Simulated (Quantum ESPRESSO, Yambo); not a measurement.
# Quasiparticle gap of Mg2Si (Fm-3m) in Yambo, part 3 of 3

How does a plane-wave GW calculation on Mg2Si (Fm-3m) run from the first input to the gap?

Quantum ESPRESSO 7.5 and Yambo 5.3.0; PBE and many-body steps on it, plane waves. Known limits of the many-body steps: not at the basis limit; coarse k mesh.

So far. Step 3 (Bands along the symmetry lines): The gap is 0.203 eV, as in the run before at this level. Step 4 (Empty states on the mesh, 4×4×4 mesh, 106 bands): On this mesh the gap is 0.203 eV.

### 6. Screening and self-energy, 4×4×4 mesh, 106 bands, screening to 122.5 eV

Now the one-shot GW correction: screening in the RPA, then the self-energy of the levels asked for.

This step: G0W0 on PBE, plane waves, norm-conserving pseudopotentials.

Input file gw1.in:

```
HF_and_locXC
gw0
dyson
ppa
em1d
rim_cut
RandQpts= 1000000
RandGvec= 1 RL
EXXRLvcs= 76 Ry
VXCRLvcs= 304 Ry
Chimod= "HARTREE"
% BndsRnXp
 1 | 106 |
%
NGsBlkXp= 9 Ry
% LongDrXp
 1 | 1 | 1 |
%
% GbndRnge
 1 | 106 |
%
DysSolver= "n"
ExtendOut
PPAPntXp= 27.21138 eV
% QPkrange
 1 | 1 | 11 | 14 |
 7 | 7 | 11 | 14 |
%
```

Started as:

```console
$ OMP_NUM_THREADS=1 mpirun -n 8 yambo -F gw1.in -J gw1 -C gw1 > gw1.log
```

What it wrote:

```text
 Yambo, version 5.3.0

 [02] CORE Variables Setup
 =========================

  [... cell, symmetries and grids as in the set-up ...]

  [02.05] Energies & Occupations
  ==============================

  [X] === General ===
  [X] Electronic Temperature                        :  0.000000  0.000000 [eV K]
  [X] Bosonic    Temperature                        :  0.000000  0.000000 [eV K]
  [X] Finite Temperature mode                       : no
  [X] El. density                                   :  0.37493E+24 [cm-3]
  [X] Fermi Level                                   :  5.863858 [eV]

  [X] === Gaps and Widths ===
  [X] Conduction Band Min                           :  0.202745 [eV]
  [X] Valence Band Max                              :  0.000000 [eV]
  [X] Filled Bands                                  :  12
  [X] Empty Bands                                   :   13  106
  [X] Direct Gap                                    :  1.861212 [eV]
  [X] Direct Gap localized at k                     :  1
  [X] Indirect Gap                                  :  0.202745 [eV]
  [X] Indirect Gap between kpts                     :   1   7
  [X] Last valence band width                       :  2.659366 [eV]
  [X] 1st conduction band width                     :  2.470837 [eV]

 [03] Transferred momenta grid and indexing
 ==========================================

 IBZ Q-points                                      :   8
 BZ  Q-points                                      :   64

 K/Q-points units:
 rlu = crystal or reduced units; cc = cartesian coordinates; iku = interal k-units

 Q [1]          [rlu]:  0.000000  0.000000  0.000000
 Q [2]          [rlu]: -0.54531E-17 -0.54531E-17  0.25000
 Q [3]          [rlu]:  0.10906E-16  0.10906E-16 -0.50000
 Q [4]          [rlu]:  0.74882E-17  0.25000      0.25000
 Q [5]          [rlu]:  0.17297E-16  0.25000      0.50000
 Q [6]          [rlu]:  0.10906E-16  0.25000     -0.25000
 Q [7]          [rlu]: -0.14976E-16 -0.50000     -0.50000
 Q [8]          [rlu]:  0.250000 -0.500000 -0.250000

 [04] Coloumb potential Random Integration (RIM)
 ===============================================

  [04.01] RIM initialization
  ==========================

  * Diagonal components only detected *

  8 x (sBL volume)        :  0.071778 [a.u.]
  sBZ random points       :  1000000
  Points outside the sBZ  :   7968281
  RL volume               :  0.574225 [a.u.]
  Integrated volume       :  0.576510 [a.u.]

  [04.02] RIM integrals
  =====================

  Gamma point sphere radius             :  0.075384 [a.u.]
  Points outside the sphere             :   800476
  [Int_sBZ(q=0) 1/q^2]*(Vol_sBZ)^(-1/3) =:  7.776341
                                 should be <:  7.795600

  Summary of Coulomb integrals for non-metallic bands |Q|[au] RIM/Bare

  Q [1] 0.100000E-4 0.997530 * Q [2] 0.226729 1.068569
  Q [4] 0.261805 1.067204 * Q [6] 0.370248 1.029847
  Q [5] 0.434154 1.022730 * Q [3] 0.453459 1.020753
  Q [7] 0.523609 1.017560 * Q [8] 0.585413 1.014308

 [05] Dipoles
 ============

  [05.01] Setup: observables and procedures
  =========================================

 [06] Dynamic Dielectric Matrix (PPA)
 ====================================

 [SLK-Inversion]  Pools        :  2
 [SLK-Inversion]  BLACS grid   :  2  2

 [WR./gw1//ndb.pp]---------------------------------------------------------------
  Brillouin Zone Q/K grids (IBZ/BZ)                :    8   64    8   64
  RL vectors                                       :   5817 [WF]
  Coulomb cutoff potential                         : none
  Electronic Temperature                           :  0.000000 [K]
  Bosonic    Temperature                           :  0.000000 [K]
  PPA    diel. fun.  energies                      : Perdew, Burke & Ernzerhof(X)+Perdew, Burke & Ernzerhof(C)
  wavefunctions                                    : Perdew, Burke & Ernzerhof(X)+Perdew, Burke & Ernzerhof(C)
  Global Gauge                                     : length
  X matrix size                                    :  229
  X band range                                     :    1  106
  X e/h energy range                               : -1.000000 -1.000000 [eV]
  X Time ordering                                  : R
  X Hxc Kernel                                     : HARTREE
  X Drude frequency                                :  0.000000  0.000000
  X poles                                          :  100.0000 [o/o]
  RL vectors in the sum                            :   5817
  [r,Vnl] included                                 : yes
  Field direction                                  :  0.577350E-5  0.577350E-5  0.577350E-5
  BZ energy Double Grid                            : no
  BZ energy DbGd points                            : 0
  BZ Q point size factor                           : -1.000000
  X Optical Averaged directions                    : none

 [07] Local Exchange-Correlation + Non-Local Fock
 ================================================

 [VXC] Plane waves :   38781
 [EXS] Plane waves :   4957

 QP @ state[ 1 ] K range:  1  1
 QP @ state[ 1 ] b range:  11  14
 QP @ state[ 2 ] K range:   7   7
 QP @ state[ 2 ] b range:  11  14

 [xc] Functional : Perdew, Burke & Ernzerhof(X)+Perdew, Burke & Ernzerhof(C)
 [xc] LIBXC used to calculate xc functional
  PP Number of Atomic Species                      :  2
  NLCC RL compoments                               :   38781
  PP Number of Atomic Species                      :  2
  NLCC RL compoments                               :   38781

 [xc] E_xc :  -17.07147 [Ha]
      E_xc :  -34.14294 [Ry]

  Local XC kind (lXC) : Perdew, Burke & Ernzerhof(X)+Perdew, Burke & Ernzerhof(C)
  Non-Local XC kind (nlXC) : Hartree-Fock

  Corrections @ K [1] :  [eV]
 <11|nlXC|11> = -11.28499  0.63044E-18 <11|lXC|11> = -10.07632 -0.47204E-16
 <12|nlXC|12> = -11.28471  0.35041E-17 <12|lXC|12> = -10.07632 -0.18882E-15
 <13|nlXC|13> = -5.185837  0.70840E-19 <13|lXC|13> = -9.238958 -0.94404E-16
 <14|nlXC|14> = -5.462732 -0.35710E-17 <14|lXC|14> = -9.525663  0.47204E-16

  Corrections @ K [7] :  [eV]
 <11|nlXC|11> = -11.85468  0.46686E-17 <11|lXC|11> = -9.783833  0.59009E-16
 <12|nlXC|12> = -11.85469  0.47120E-17 <12|lXC|12> = -9.783830  0.70806E-16
 <13|nlXC|13> = -4.453222  0.24531E-18 <13|lXC|13> = -7.735275 -0.32453E-16
 <14|nlXC|14> = -5.995902 -0.66200E-18 <14|lXC|14> = -9.451216  0.59006E-16

 [08] Dyson equation: Newton solver
 ==================================

  [08.01] G0W0 (W PPA)
  ====================

  [  GW  ] Bands range     :    1  106
  [GW/PPA] G damping       :  0.100000 [eV]

  QP @ state[ 1 ] K range:  1  1
  QP @ state[ 1 ] b range:  11  14
  QP @ state[ 2 ] K range:   7   7
  QP @ state[ 2 ] b range:  11  14

   Sc/G bands                                       :    1  106
   Sc/G damping                                     :  0.100000 ev
   Sc bands terminator                              : no
   Sx RL components                                 :   4957

   QP @ state[ 1 ] K range                          :  1  1
   QP @ state[ 1 ] b range                          :  11  14
   QP @ state[ 2 ] K range                          :   7   7
   QP @ state[ 2 ] b range                          :  11  14
   GF energies kind                                 : Perdew, Burke & Ernzerhof(X)+Perdew, Burke & Ernzerhof(C)
   GF WF`s kind                                     : Perdew, Burke & Ernzerhof(X)+Perdew, Burke & Ernzerhof(C)
   Xs energies kind                                 : Perdew, Burke & Ernzerhof(X)+Perdew, Burke & Ernzerhof(C)
   Xs WF`s kind                                     : Perdew, Burke & Ernzerhof(X)+Perdew, Burke & Ernzerhof(C)

 [11] Game Over & Game summary
```

This step gave:

* G0W0 gap on the points computed: 0.6076 eV
* starting gap on the mesh: 0.2027 eV
* k of the valence top: 0, 0, 0
* k of the conduction bottom: 0, -0.5, -0.5
* least direct G0W0 gap on the computed points: 2.354 eV
* Z at the valence top: 0.7594
* Z at the conduction bottom: 0.7813

The gap on the mesh goes from 0.20 eV to 0.61 eV, a correction of +0.40 eV.

Limits: finite bands, cutoff and mesh; coarse k mesh. v1 is the top filled band, c1 the lowest empty one. The levels before and after the correction (eV, zero at the valence-band top of each column):

|  | conduction bottom | valence top |
| --- | --- | --- |
| Kohn-Sham | 0.20 | 0.00 |
| G0W0 | 0.61 | 0.00 |

|  | level | energy (eV) |
| --- | --- | --- |
| Kohn-Sham | Γ v2-v1 | 0.000 |
| Kohn-Sham | Γ c1 | 1.861 |
| Kohn-Sham | Γ c2 | 2.564 |
| Kohn-Sham | (0 -0.5 -0.5) v2-v1 | -1.947 |
| Kohn-Sham | (0 -0.5 -0.5) c1 | 0.203 |
| Kohn-Sham | (0 -0.5 -0.5) c2 | 0.407 |
| G0W0 | Γ v2-v1 | 0.000 |
| G0W0 | Γ c1 | 2.354 |
| G0W0 | Γ c2 | 3.247 |
| G0W0 | (0 -0.5 -0.5) v2-v1 | -1.969 |
| G0W0 | (0 -0.5 -0.5) c1 | 0.608 |
| G0W0 | (0 -0.5 -0.5) c2 | 0.993 |

### 7. Where the time went

Times are wall times on the hardware named with each run, good to a factor of about two.

| step | time | memory (GiB) |
| --- | --- | --- |
| ground state | 3.4 s | 0.53 |
| bands along the symmetry lines | 3 s | 0.47 |
| empty states on the mesh | 4 s | 0.54 |

### 8. What came out

| Item | Value |
| --- | --- |
| PBE gap | 0.20 eV, indirect |
| G0W0 gap on the mesh | 0.61 eV |
| GW settings | 4×4×4 mesh, 106 bands, screening to 122.5 eV, Godby-Needs plasmon pole |
| known limits | not at the basis limit; coarse k mesh |

G0W0 moves the gap on the mesh from 0.20 eV to 0.61 eV (+0.40 eV), with Z of 0.76 and 0.78 at the edges. Only 2 of the mesh's irreducible points were corrected, so a valley elsewhere could overtake. The dearest step here is «screening and self-energy». Bands and cutoff are finite, so the gap is not at the basis limit. The miss can reach some tenths of an eV and take either sign; the mesh is an error of its own. In the G0W0 run levels were corrected at 2 k points alone, so a gap called «on the mesh» is the least over those, and an edge elsewhere would be missed. The 4×4×4 mesh is coarse for this cell, which bears on the long-range parts of exchange and screening.

[Paths, hosts, dates, memory and timing lines, banners, echoed tables and standing remarks are left out of the program output.]

[Logs are printed without paths, hosts, clocks, repeated set-up lines and the standing remarks that a program may print on its own settings, such as how far it seeks lower states.]

[Runs of the session that timed out or met a known fault of the program may be left out.]

[Hosts, paths, dates, database ids (printed as entryN), source tags and the programs' standing remarks are cut or masked in the printed files.]
